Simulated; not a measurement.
Rows from a G0W0 calculation on CrPbO4 (Crocoite) (G0W0 on LDA, plane waves, PAW; 2×2×2 mesh, 918 empty bands, screening to 110 eV), in eV. Spin-orbit coupling is left out.

```tsv
row	Σx	Σc	Vxc	Z
A	-23.63	2.77	-20.73	0.74
B	-25.12	3.88	-21.07	0.71
C	-18.00	-5.38	-24.96	0.71
D	-23.88	2.81	-20.97	0.73
E	-18.16	-5.24	-24.98	0.71
F	-17.87	-5.22	-24.67	0.72
```

Question: Which rows are filled states and which are empty ones, and how can one tell?

Filled: A, B and D. Empty: C, E and F. The sign of Σc tells: for a filled state bare exchange, which holds its interaction with itself, lies below Vxc (Σx − Vxc is -2.9 eV or lower here) and screening gives part back as a positive Σc. For an empty state Σx lies above Vxc (+6.8 eV or more) and the Coulomb hole leaves Σc negative.

The run (G0W0, LDA, CrPbO4, 24 atoms, k-mesh 2×2×2, cutoff 420 eV, 918 empty bands, screening cutoff 110 eV, contour deformation) took 16 s on 1 × NVIDIA GB200 (shared by up to 2 runs) with 24 threads of Arm Neoverse V2, shared host.

[Paths, hosts, dates, memory and timing lines, banners, echoed tables and standing remarks are left out of the program output.]

[Logs are printed without paths, hosts, clocks, repeated set-up lines and the standing remarks that a program may print on its own settings, such as how far it seeks lower states.]

[Runs of the session that timed out or met a known fault of the program may be left out.]

[Cells called generated may have been cut or substituted from an entry of the Crystallography Open Database or the Materials Project.]

[Hosts, paths, dates, database ids (printed as entryN), source tags and the programs' standing remarks are cut or masked in the printed files.]
